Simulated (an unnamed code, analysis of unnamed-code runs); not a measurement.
# Reproducing a measured local vibrational mode: Zn vacancy with two H in ZnO

Aim: the local vibrational mode of the Zn vacancy with two H in ZnO, to be set beside the measurement. Set-up: PBE, 72-site cell, PBE lattice, 420 eV, k: the single point 1/4 1/4 1/4, no relaxation. The model is a cell of 72 host atoms with 1 Zn taken out and 2 H put in. The frequencies come from force constants among the defect atom and its neighbours, with the masses of the isotopes named.

Measured beforehand: Upper O-H stretch: 3349.6 cm⁻¹ at 9 K, by FTIR absorption (quoted in “Hydrogen-related defects in hydrothermally grown ZnO studied by Fourier Transform Infrared Spectroscopy”, 2010, Halvard Haug, quoting earlier work (2003)). Lower O-H stretch: 3312.2 cm⁻¹ at 9 K, by FTIR absorption (quoted in “Hydrogen-related defects in hydrothermally grown ZnO studied by Fourier Transform Infrared Spectroscopy”, 2010, Halvard Haug, quoting earlier work (2003)). The calculation is set beside it at the end.

Method: plane-wave PAW DFT, PBE; single point on the structure as built of a defect supercell, in the unnamed code.

### 1. Set-up

The cell holds 73 atoms: 35 Zn, 36 O and 2 H. Cell: a = 9.839 Å, b = 9.839 Å, c = 10.587 Å, α = 90.0°, β = 90.0°, γ = 120.0°. It derives from ZnO (space group P6_3mc). Nearest the centre at fractional (0.556, 0.444, 0.500): H73 at 1.00 Å, H72 at 1.00 Å, O36 at 2.00 Å, O28 at 2.00 Å, O59 at 2.00 Å, O38 at 2.01 Å, Zn33 at 3.25 Å, Zn25 at 3.25 Å.

The host's primitive cell comes from a first run (plane-wave PAW DFT, PBE; relaxation of the host's cell and atoms): vectors of 3.280, 3.280 and 5.293 Å. That is 12.33 Å³ an atom, 3.6 % over the diffraction cell's volume. The supercell is built on it.

### 2. Single point on the structure as built, charge 0

The atoms are left on the sites where they were put, and the energy is taken there.

relax/input.yaml reads:

```yaml
crystal:
  lattice:
    - [9.83855992, 0.0, 0.0]
    - [-4.91927996, 8.52044282, 0.0]
    - [0.0, 0.0, 10.58650211]
  atoms:
    - { symbol: Zn, position: [0.111111111, 0.222222222, 0.249983552] }
    - { symbol: Zn, position: [0.222222222, 0.111111111, -1.6448e-05] }
    - { symbol: O, position: [0.222222222, 0.111111111, 0.189521448] }
    - { symbol: O, position: [0.111111111, 0.222222222, 0.439521448] }
    - { symbol: Zn, position: [0.111111111, 0.222222222, 0.749983552] }
    - { symbol: Zn, position: [0.222222222, 0.111111111, 0.499983552] }
    - { symbol: O, position: [0.222222222, 0.111111111, 0.689521448] }
    - { symbol: O, position: [0.111111111, 0.222222222, 0.939521448] }
    - { symbol: Zn, position: [0.111111111, 0.555555556, 0.249983552] }
    - { symbol: Zn, position: [0.222222222, 0.444444444, -1.6448e-05] }
    - { symbol: O, position: [0.222222222, 0.444444444, 0.189521448] }
    - { symbol: O, position: [0.111111111, 0.555555556, 0.439521448] }
    - { symbol: Zn, position: [0.111111111, 0.555555556, 0.749983552] }
    - { symbol: Zn, position: [0.222222222, 0.444444444, 0.499983552] }
    - { symbol: O, position: [0.222222222, 0.444444444, 0.689521448] }
    - { symbol: O, position: [0.111111111, 0.555555556, 0.939521448] }
    - { symbol: Zn, position: [0.111111111, 0.888888889, 0.249983552] }
    - { symbol: Zn, position: [0.222222222, 0.777777778, -1.6448e-05] }
    - { symbol: O, position: [0.222222222, 0.777777778, 0.189521448] }
    - { symbol: O, position: [0.111111111, 0.888888889, 0.439521448] }
    - { symbol: Zn, position: [0.111111111, 0.888888889, 0.749983552] }
    - { symbol: Zn, position: [0.222222222, 0.777777778, 0.499983552] }
    - { symbol: O, position: [0.222222222, 0.777777778, 0.689521448] }
    - { symbol: O, position: [0.111111111, 0.888888889, 0.939521448] }
    - { symbol: Zn, position: [0.444444444, 0.222222222, 0.249983552] }
    - { symbol: Zn, position: [0.555555556, 0.111111111, -1.6448e-05] }
    - { symbol: O, position: [0.555555556, 0.111111111, 0.189521448] }
    - { symbol: O, position: [0.444444444, 0.222222222, 0.439521448] }
    - { symbol: Zn, position: [0.444444444, 0.222222222, 0.749983552] }
    - { symbol: Zn, position: [0.555555556, 0.111111111, 0.499983552] }
    - { symbol: O, position: [0.555555556, 0.111111111, 0.689521448] }
    - { symbol: O, position: [0.444444444, 0.222222222, 0.939521448] }
    - { symbol: Zn, position: [0.444444444, 0.555555556, 0.249983552] }
    - { symbol: Zn, position: [0.555555556, 0.444444444, -1.6448e-05] }
    - { symbol: O, position: [0.555555556, 0.444444444, 0.189521448] }
    - { symbol: O, position: [0.444444444, 0.555555556, 0.439521448] }
    - { symbol: Zn, position: [0.444444444, 0.555555556, 0.749983552] }
    - { symbol: O, position: [0.555555556, 0.444444444, 0.689521448] }
    - { symbol: O, position: [0.444444444, 0.555555556, 0.939521448] }
    - { symbol: Zn, position: [0.444444444, 0.888888889, 0.249983552] }
    - { symbol: Zn, position: [0.555555556, 0.777777778, -1.6448e-05] }
    - { symbol: O, position: [0.555555556, 0.777777778, 0.189521448] }
    - { symbol: O, position: [0.444444444, 0.888888889, 0.439521448] }
    - { symbol: Zn, position: [0.444444444, 0.888888889, 0.749983552] }
    - { symbol: Zn, position: [0.555555556, 0.777777778, 0.499983552] }
    - { symbol: O, position: [0.555555556, 0.777777778, 0.689521448] }
    - { symbol: O, position: [0.444444444, 0.888888889, 0.939521448] }
    - { symbol: Zn, position: [0.777777778, 0.222222222, 0.249983552] }
    - { symbol: Zn, position: [0.888888889, 0.111111111, -1.6448e-05] }
    - { symbol: O, position: [0.888888889, 0.111111111, 0.189521448] }
    - { symbol: O, position: [0.777777778, 0.222222222, 0.439521448] }
    - { symbol: Zn, position: [0.777777778, 0.222222222, 0.749983552] }
    - { symbol: Zn, position: [0.888888889, 0.111111111, 0.499983552] }
    - { symbol: O, position: [0.888888889, 0.111111111, 0.689521448] }
    - { symbol: O, position: [0.777777778, 0.222222222, 0.939521448] }
    - { symbol: Zn, position: [0.777777778, 0.555555556, 0.249983552] }
    - { symbol: Zn, position: [0.888888889, 0.444444444, -1.6448e-05] }
    - { symbol: O, position: [0.888888889, 0.444444444, 0.189521448] }
    - { symbol: O, position: [0.777777778, 0.555555556, 0.439521448] }
    - { symbol: Zn, position: [0.777777778, 0.555555556, 0.749983552] }
    - { symbol: Zn, position: [0.888888889, 0.444444444, 0.499983552] }
    - { symbol: O, position: [0.888888889, 0.444444444, 0.689521448] }
    - { symbol: O, position: [0.777777778, 0.555555556, 0.939521448] }
    - { symbol: Zn, position: [0.777777778, 0.888888889, 0.249983552] }
    - { symbol: Zn, position: [0.888888889, 0.777777778, -1.6448e-05] }
    - { symbol: O, position: [0.888888889, 0.777777778, 0.189521448] }
    - { symbol: O, position: [0.777777778, 0.888888889, 0.439521448] }
    - { symbol: Zn, position: [0.777777778, 0.888888889, 0.749983552] }
    - { symbol: Zn, position: [0.888888889, 0.777777778, 0.499983552] }
    - { symbol: O, position: [0.888888889, 0.777777778, 0.689521448] }
    - { symbol: O, position: [0.777777778, 0.888888889, 0.939521448] }
    - { symbol: H, position: [0.555555999, 0.444444001, 0.594400552] }
    - { symbol: H, position: [0.500030999, 0.333395001, 0.469752552] }
basis:
  ecutwfc: 420
  xc_grid: 2
hamiltonian:
  xc: pbe
kpoints:
  mp_grid: { grid: [1, 1, 1], shift: [0.25, 0.25, 0.25] }
scf:
  occupations: { method: fermi_dirac, width: 0.01 }
  max_iter: 100
output:
  forces: true
checkpoint:
  write: "../relax.run"
  compress: false
  write_wavefunctions: true
  write_every: 100000
```

The run is started by

```
dft run input.yaml --threads 2 --pin off --max-ram 4710MiB --backend cpu --events-out ev --progress --plain --runs-dir out
```

Numbers of over 12 decimals in the logs are rounded to 6 here.

Log:

```text
[... repeated set-up lines and file paths are left out, and long positions are rounded to six places ...]
Warning: the atoms were moved onto the symmetric positions of the space group found under crystal.symmetry.tolerance 1.0e-5 (fractional; [...]
Engine: dft, aarch64-unknown-linux-gnu
Pseudopotentials: kind: paw
Pseudopotential: Zn, paw, valence charge 12, recommended cutoff 420 eV (normal), Zn.paw
Pseudopotential: O, paw, valence charge 6, recommended cutoff 420 eV (normal), O.paw
Pseudopotential: H, paw, valence charge 1, recommended cutoff 420 eV (normal), H.paw
Functional definition: PBE
  parameter kappa = 0.804
  parameter beta = 0.066725
  exchange = pbe_x(kappa = kappa, mu = beta*pi^2/3)
  correlation = pbe_c(beta = beta)
Crystal: 73 atoms, lattice volume = 887.455 Å³
Basis set: ecut = 420 eV, 17351 PW (Γ), exchange–correlation on 144×144×144 points (8 copies of the dense FFT grid, shifted against one another)
Bands: 392, of which v1, the nominal top of the filled ones, is band 319 counted from 1 (318 counted from 0)
Symmetry: 1 space group operations
k-points: 1
Non-local potential: Zn, projectors of the file, l = 0: 2, l = 1: 2, l = 2: 3, l = 3: 1
Non-local potential: O, projectors of the file, l = 0: 2, l = 1: 2, l = 2: 1
Non-local potential: H, projectors of the file, l = 0: 2, l = 1: 1
PAW form: soft (Blöchl's): semilocal exchange-correlation on the pseudo side does not see the compensation charge
PAW one-centre angular grid: Zn, 590 points (default); XC on 64 Gauss nodes
PAW one-centre angular grid: O, 110 points (default); XC on 64 Gauss nodes
PAW one-centre angular grid: H, 110 points (default); XC on 64 Gauss nodes
Initial density: superposition of atomic densities (neutral atoms: chi_scale 0, normalization atom), corrected by the library's trained network
Initial wavefunctions: pseudopotential atomic-orbital guess
Functional: x = pbe(κ = 0.804, μ = 0.219515), c = pbe(β = 0.066725)
SCF iter   1: F=—  HF=-136638.511739 eV  |F-HF|=—  |Δ(HF+E_count)|=         —  Δρ=2.19e-3  dr2=6.26e-2  ethr=1.77e-3  ⟨swp⟩=6.0  Hψ=1582  notcnv=0  defer=6
preconditioner: auto → Resta (q_TF=auto, 2.582 Å⁻¹)  ε∞=7.3  [insulator: Δε(μ)=1.981 eV  Ē_g=12.512 eV  σ=0.010 eV  W_gap=1.00  n_scr=242 (ndim 8)  ℏωp=31.5 eV  f_vac=0.044  D(μ)=0.00/eV (n_scr^D=0)  ε∞_Penn≈7.3]
SCF iter   2: F=—  HF=-136638.505650 eV  |F-HF|=—  |Δ(HF+E_count)|=   6.09e-3  Δρ=1.04e-3  dr2=1.75e-2  ethr=9.80e-6  ⟨swp⟩=2.0  Hψ=776  notcnv=0  defer=67
SCF iter   3: F=—  HF=-136638.503557 eV  |F-HF|=—  |Δ(HF+E_count)|=   2.09e-3  Δρ=4.71e-4  dr2=6.66e-3  ethr=2.74e-6  ⟨swp⟩=2.0  Hψ=650  notcnv=0  defer=67
SCF iter   4: F=—  HF=-136638.502233 eV  |F-HF|=—  |Δ(HF+E_count)|=   1.32e-3  Δρ=2.77e-4  dr2=7.56e-4  ethr=1.04e-6  ⟨swp⟩=2.0  Hψ=650  notcnv=0  defer=67
SCF iter   5: F=—  HF=-136638.502103 eV  |F-HF|=—  |Δ(HF+E_count)|=   1.30e-4  Δρ=1.40e-4  dr2=1.69e-4  ethr=1.19e-7  ⟨swp⟩=2.0  Hψ=610  notcnv=0  defer=67
SCF iter   6: F=—  HF=-136638.502099 eV  |F-HF|=—  |Δ(HF+E_count)|=   3.83e-6  Δρ=5.42e-5  dr2=2.23e-5  ethr=2.65e-8  ⟨swp⟩=2.0  Hψ=644  notcnv=0  defer=67
SCF iter   7: F=—  HF=-136638.502673 eV  |F-HF|=—  |Δ(HF+E_count)|=   5.74e-4  Δρ=2.70e-5  dr2=4.80e-6  ethr=3.49e-9  ⟨swp⟩=3.0  Hψ=833  notcnv=0  defer=67
SCF iter   8: F=—  HF=-136638.502677 eV  |F-HF|=—  |Δ(HF+E_count)|=   3.16e-6  Δρ=1.07e-5  dr2=9.84e-7  ethr=7.52e-10  ⟨swp⟩=3.0  Hψ=645  notcnv=0  defer=67
SCF iter   9: F=—  HF=-136638.502677 eV  |F-HF|=—  |Δ(HF+E_count)|=   6.87e-7  Δρ=4.91e-6  dr2=1.77e-7  ethr=1.54e-10  ⟨swp⟩=3.0  Hψ=646  notcnv=0  defer=67
SCF iter  10: F=-136638.502677 eV  HF=-136638.502677 eV  |F-HF|=1.46e-8  |Δ(HF+E_count)|=   5.22e-8  Δρ=1.80e-6  dr2=2.78e-8  ethr=1.57e-11  ⟨swp⟩=12.0  Hψ=2095  notcnv=0
SCF 1 converged in 10 iterations: F = -136638.502677 eV  dr2 = 2.78e-8
  greatest PAW one-centre occupation: 0.988 electrons in one spin orbital (limit 2), on the Zn atom at site 29 (counted from 0), in its partial waves of l = 2
SCF converged after 10 iterations
Free energy (F): -136638.502677 eV
Harris-Foulkes:  -136638.502677 eV  (|F-HF|=1.46e-8)
Internal energy: -136638.502677 eV  (E = F + TS)
E sigma→0 (E₀):  -136638.502677 eV
Fermi energy:    7.681298 eV
--- Per-component energies (eV) ---
  E_band       = 744.646558
  E_kinetic    = 10874.054300
  E_local      = -72474.986717  (includes V_loc(G=0)·N_el)
  E_nonlocal   = 23416.497382
  E_hartree    = 29767.461619
  E_xc         = -7428.035619
  E_vxc        = -5172.133591  (∫ρ·V_xc dr)
  E_paw        = -69819.479178  (= ΣΔE_a)
  E_vpaw       = -15433.780660  (= ΣTr[D̂ρ^β])
  E_aug_tail   = 0.072928  (compensation charges beyond the density's cutoff)
  E_ewald      = -50974.087393
  E_smearing   = -0.000000  (= −TS)
  E_closure    = -0.000000  (closes the sum)
  Σ components = -136638.502677   (vs F -136638.502677, Δ=0.00e0)
--- Forces (eV/Å), atoms counted from 1 ---
  atom   1  Zn    -0.09357477     0.12450989     0.01381293
  atom   2  Zn    -0.07916013    -0.05198620     0.01930149
  [... 3 atoms left out ...]
  atom   6  Zn    -0.83898413    -0.39370727     0.12545218
  [... 21 atoms left out ...]
  atom  28  O      0.00262871     0.69951371     0.48488116
  atom  29  Zn    -0.00816432    -0.82383795     0.37145691
  atom  30  Zn     0.84862940    -0.39358041     0.12888347
  [... 5 atoms left out ...]
  atom  36  O     -0.39697095    -0.01262354     0.09987283
  atom  37  Zn    -0.81817396     0.48849690     0.03630151
  atom  38  O      0.01102993    -0.26953703    -1.05005441
  [... 20 atoms left out ...]
  atom  59  O      0.39918468    -0.01545840     0.10738744
  [... 12 atoms left out ...]
  atom  72  H      0.00049803     0.73691106     0.97501969
  atom  73  H      0.01350472    -0.44449497    -0.92284010
  max |Σ_I F_I| component: 1.03e-4 eV/Å
--- Band table (eV) ---
  k-point 0: bands = ["-13.5467", "-13.3398", "-11.1906", "-11.0790", [... 384 left out ...] "16.4969", "16.5154", "16.5960", "16.6580"]
```

The job ended after 55 s (2 threads of Arm Neoverse V1, shared host; peak memory 1.9 GiB).

The column dr2 measures how far the density is from self-consistency, as an energy; F and HF (Harris–Foulkes) agree once it is small.

The run converged, but on settings that a careful run would not use, so its numbers are not the defect's.

### 3. Local vibrational modes

A local mode lives on the defect and the atoms next to it, so only the sites listed in the input are displaced, which costs far fewer SCF runs than the whole cell would.

This step: plane-wave PAW DFT, PBE; finite-displacement force constants among the atoms nearest to a defect, the others at rest.

modes/input.yaml reads:

```yaml
crystal:
  lattice:
    - [9.83855992, 0.0, 0.0]
    - [-4.91927996, 8.52044282, 0.0]
    - [0.0, 0.0, 10.58650211]
  atoms:
    - { symbol: Zn, position: [0.111111111, 0.222222222, 0.249983552] }
    - { symbol: Zn, position: [0.222222222, 0.111111111, -1.6448e-05] }
[... 22 atom lines left out ...]
    - { symbol: Zn, position: [0.444444444, 0.222222222, 0.249983552] }
[... 2 atom lines left out ...]
    - { symbol: O, position: [0.444444444, 0.222222222, 0.439521448] }
    - { symbol: Zn, position: [0.444444444, 0.222222222, 0.749983552] }
[... 3 atom lines left out ...]
    - { symbol: Zn, position: [0.444444444, 0.555555556, 0.249983552] }
[... 2 atom lines left out ...]
    - { symbol: O, position: [0.444444444, 0.555555556, 0.439521448] }
    - { symbol: Zn, position: [0.444444444, 0.555555556, 0.749983552] }
    - { symbol: O, position: [0.555555555, 0.444444444, 0.689521448] }
[... 17 atom lines left out ...]
    - { symbol: Zn, position: [0.777777778, 0.555555556, 0.249983552] }
[... 2 atom lines left out ...]
    - { symbol: O, position: [0.777777778, 0.555555556, 0.439521448] }
    - { symbol: Zn, position: [0.777777778, 0.555555556, 0.749983552] }
[... 11 atom lines left out ...]
    - { symbol: H, position: [0.555555334, 0.444444001, 0.594400552] }
    - { symbol: H, position: [0.500030834, 0.333395001, 0.469752552] }
basis:
  ecutwfc: 420
  xc_grid: 2
hamiltonian:
  xc: pbe
kpoints:
  mp_grid: { grid: [1, 1, 1], shift: [0.25, 0.25, 0.25] }
scf:
  occupations: { method: fermi_dirac, width: 0.01 }
  max_iter: 100
output: {}
checkpoint:
  read: "../relax.run"
phonons:
  supercell: [1, 1, 1]
  displaced_sites: [27, 35, 37, 58, 71, 72]
```

Log:

```text
[...]
Crystal: 73 atoms, lattice volume = 887.455 Å³
Basis set: ecut = 420 eV, 17351 PW (Γ), exchange–correlation on 144×144×144 points (8 copies of the dense FFT grid, shifted against one another)
Bands: 392, of which v1, the nominal top of the filled ones, is band 319 counted from 1 (318 counted from 0)
[... 1 set-up line as in the run before ...]
k-points: 1
[...]
Stability of the state it starts from, as read at its close in the unpolarized treatment: not read negative (Ritz values of 1 − χ₀K, real part plus size of imaginary part, from 0.94 to 1.1, by its mixing steps under no symmetry)
[...]
iter 1 solved again at ethr=4.35e-12 eV; its pass at ethr=3.10e-3 eV (dr2=2.77e-8 eV) is discarded
[...]
SCF iter   6: F=-136638.502677 eV  HF=-136638.502677 eV  |F-HF|=5.82e-11  |Δ(HF+E_count)|=  2.91e-11  Δρ=5.80e-8  dr2=3.11e-11  ethr=1.00e-12  ⟨swp⟩=4.0  Hψ=1590  notcnv=0
[...]
force constants formed among 6 of 73 sites (O 27, O 35, O 37, O 58, H 71, H 72); the other 67 at rest. The modes move the named sites alone.
  the frequencies, the zero-point energy and the sums are of the block with the acoustic sum rule laid on its rows. Row sums over every site: 1.0e-3 eV/Å² at the most
  transpose residual: 5.2e-4 eV/Å²
  largest component of a force at the reference: 1.1e0 eV/Å on a named site, 8.6e-1 eV/Å on a site at rest
  frequencies among the named sites at Γ of the cell (cm⁻¹): 226.26 278.42 282.01 340.39 349.61 392.74 400.21 415.19 421.45 424.51 427.85 439.86 697.72 827.44 870.55 1073.52 3175.10 3262.49
  unstable modes among the named sites: 0
  frequencies as built, with no sum rule (cm⁻¹): 226.26 278.41 282.01 340.39 349.59 392.76 400.21 415.19 421.45 424.52 427.86 439.87 697.70 827.46 870.53 1073.52 3175.09 3262.50
  zero-point energy: 0.886817 eV/cell   skipped modes (ω ≤ 0): 0
  not written: the harmonic force-constant file, the file of eigenvectors (these modes' are written with the force constants), the density of states and the dispersion, which are of every site
[key lines of the parts left out:]
SCF converged after 6 iterations
Free energy (F): -136638.502677 eV
Fermi energy:    7.681306 eV
```

Run time: 30 min. Hardware: 2 threads; peak memory 2 GiB.

The run converged, but on settings that a careful run would not use, so its numbers are not the defect's.

### 4. Outcome

This set-up is not sound: atoms left where they were placed, with no relaxation. For the record: Upper O-H stretch: computed 3263 cm⁻¹, measured 3349.6 cm⁻¹; 87 cm⁻¹ (3 %) below the measurement. Lower O-H stretch: computed 3175 cm⁻¹, measured 3312.2 cm⁻¹; 137 cm⁻¹ (4 %) below the measurement.

[Logs are printed without paths, hosts, clocks, repeated set-up lines and the standing remarks that a program may print on its own settings, such as how far it seeks lower states.]

[Hosts, paths, dates, database ids (printed as entryN), source tags and the programs' standing remarks are cut or masked in the printed files.]

[For some hosts the program warned that the k-mesh of the response run may be too coarse for force constants and the static dielectric constant; such warnings are not shown here.]
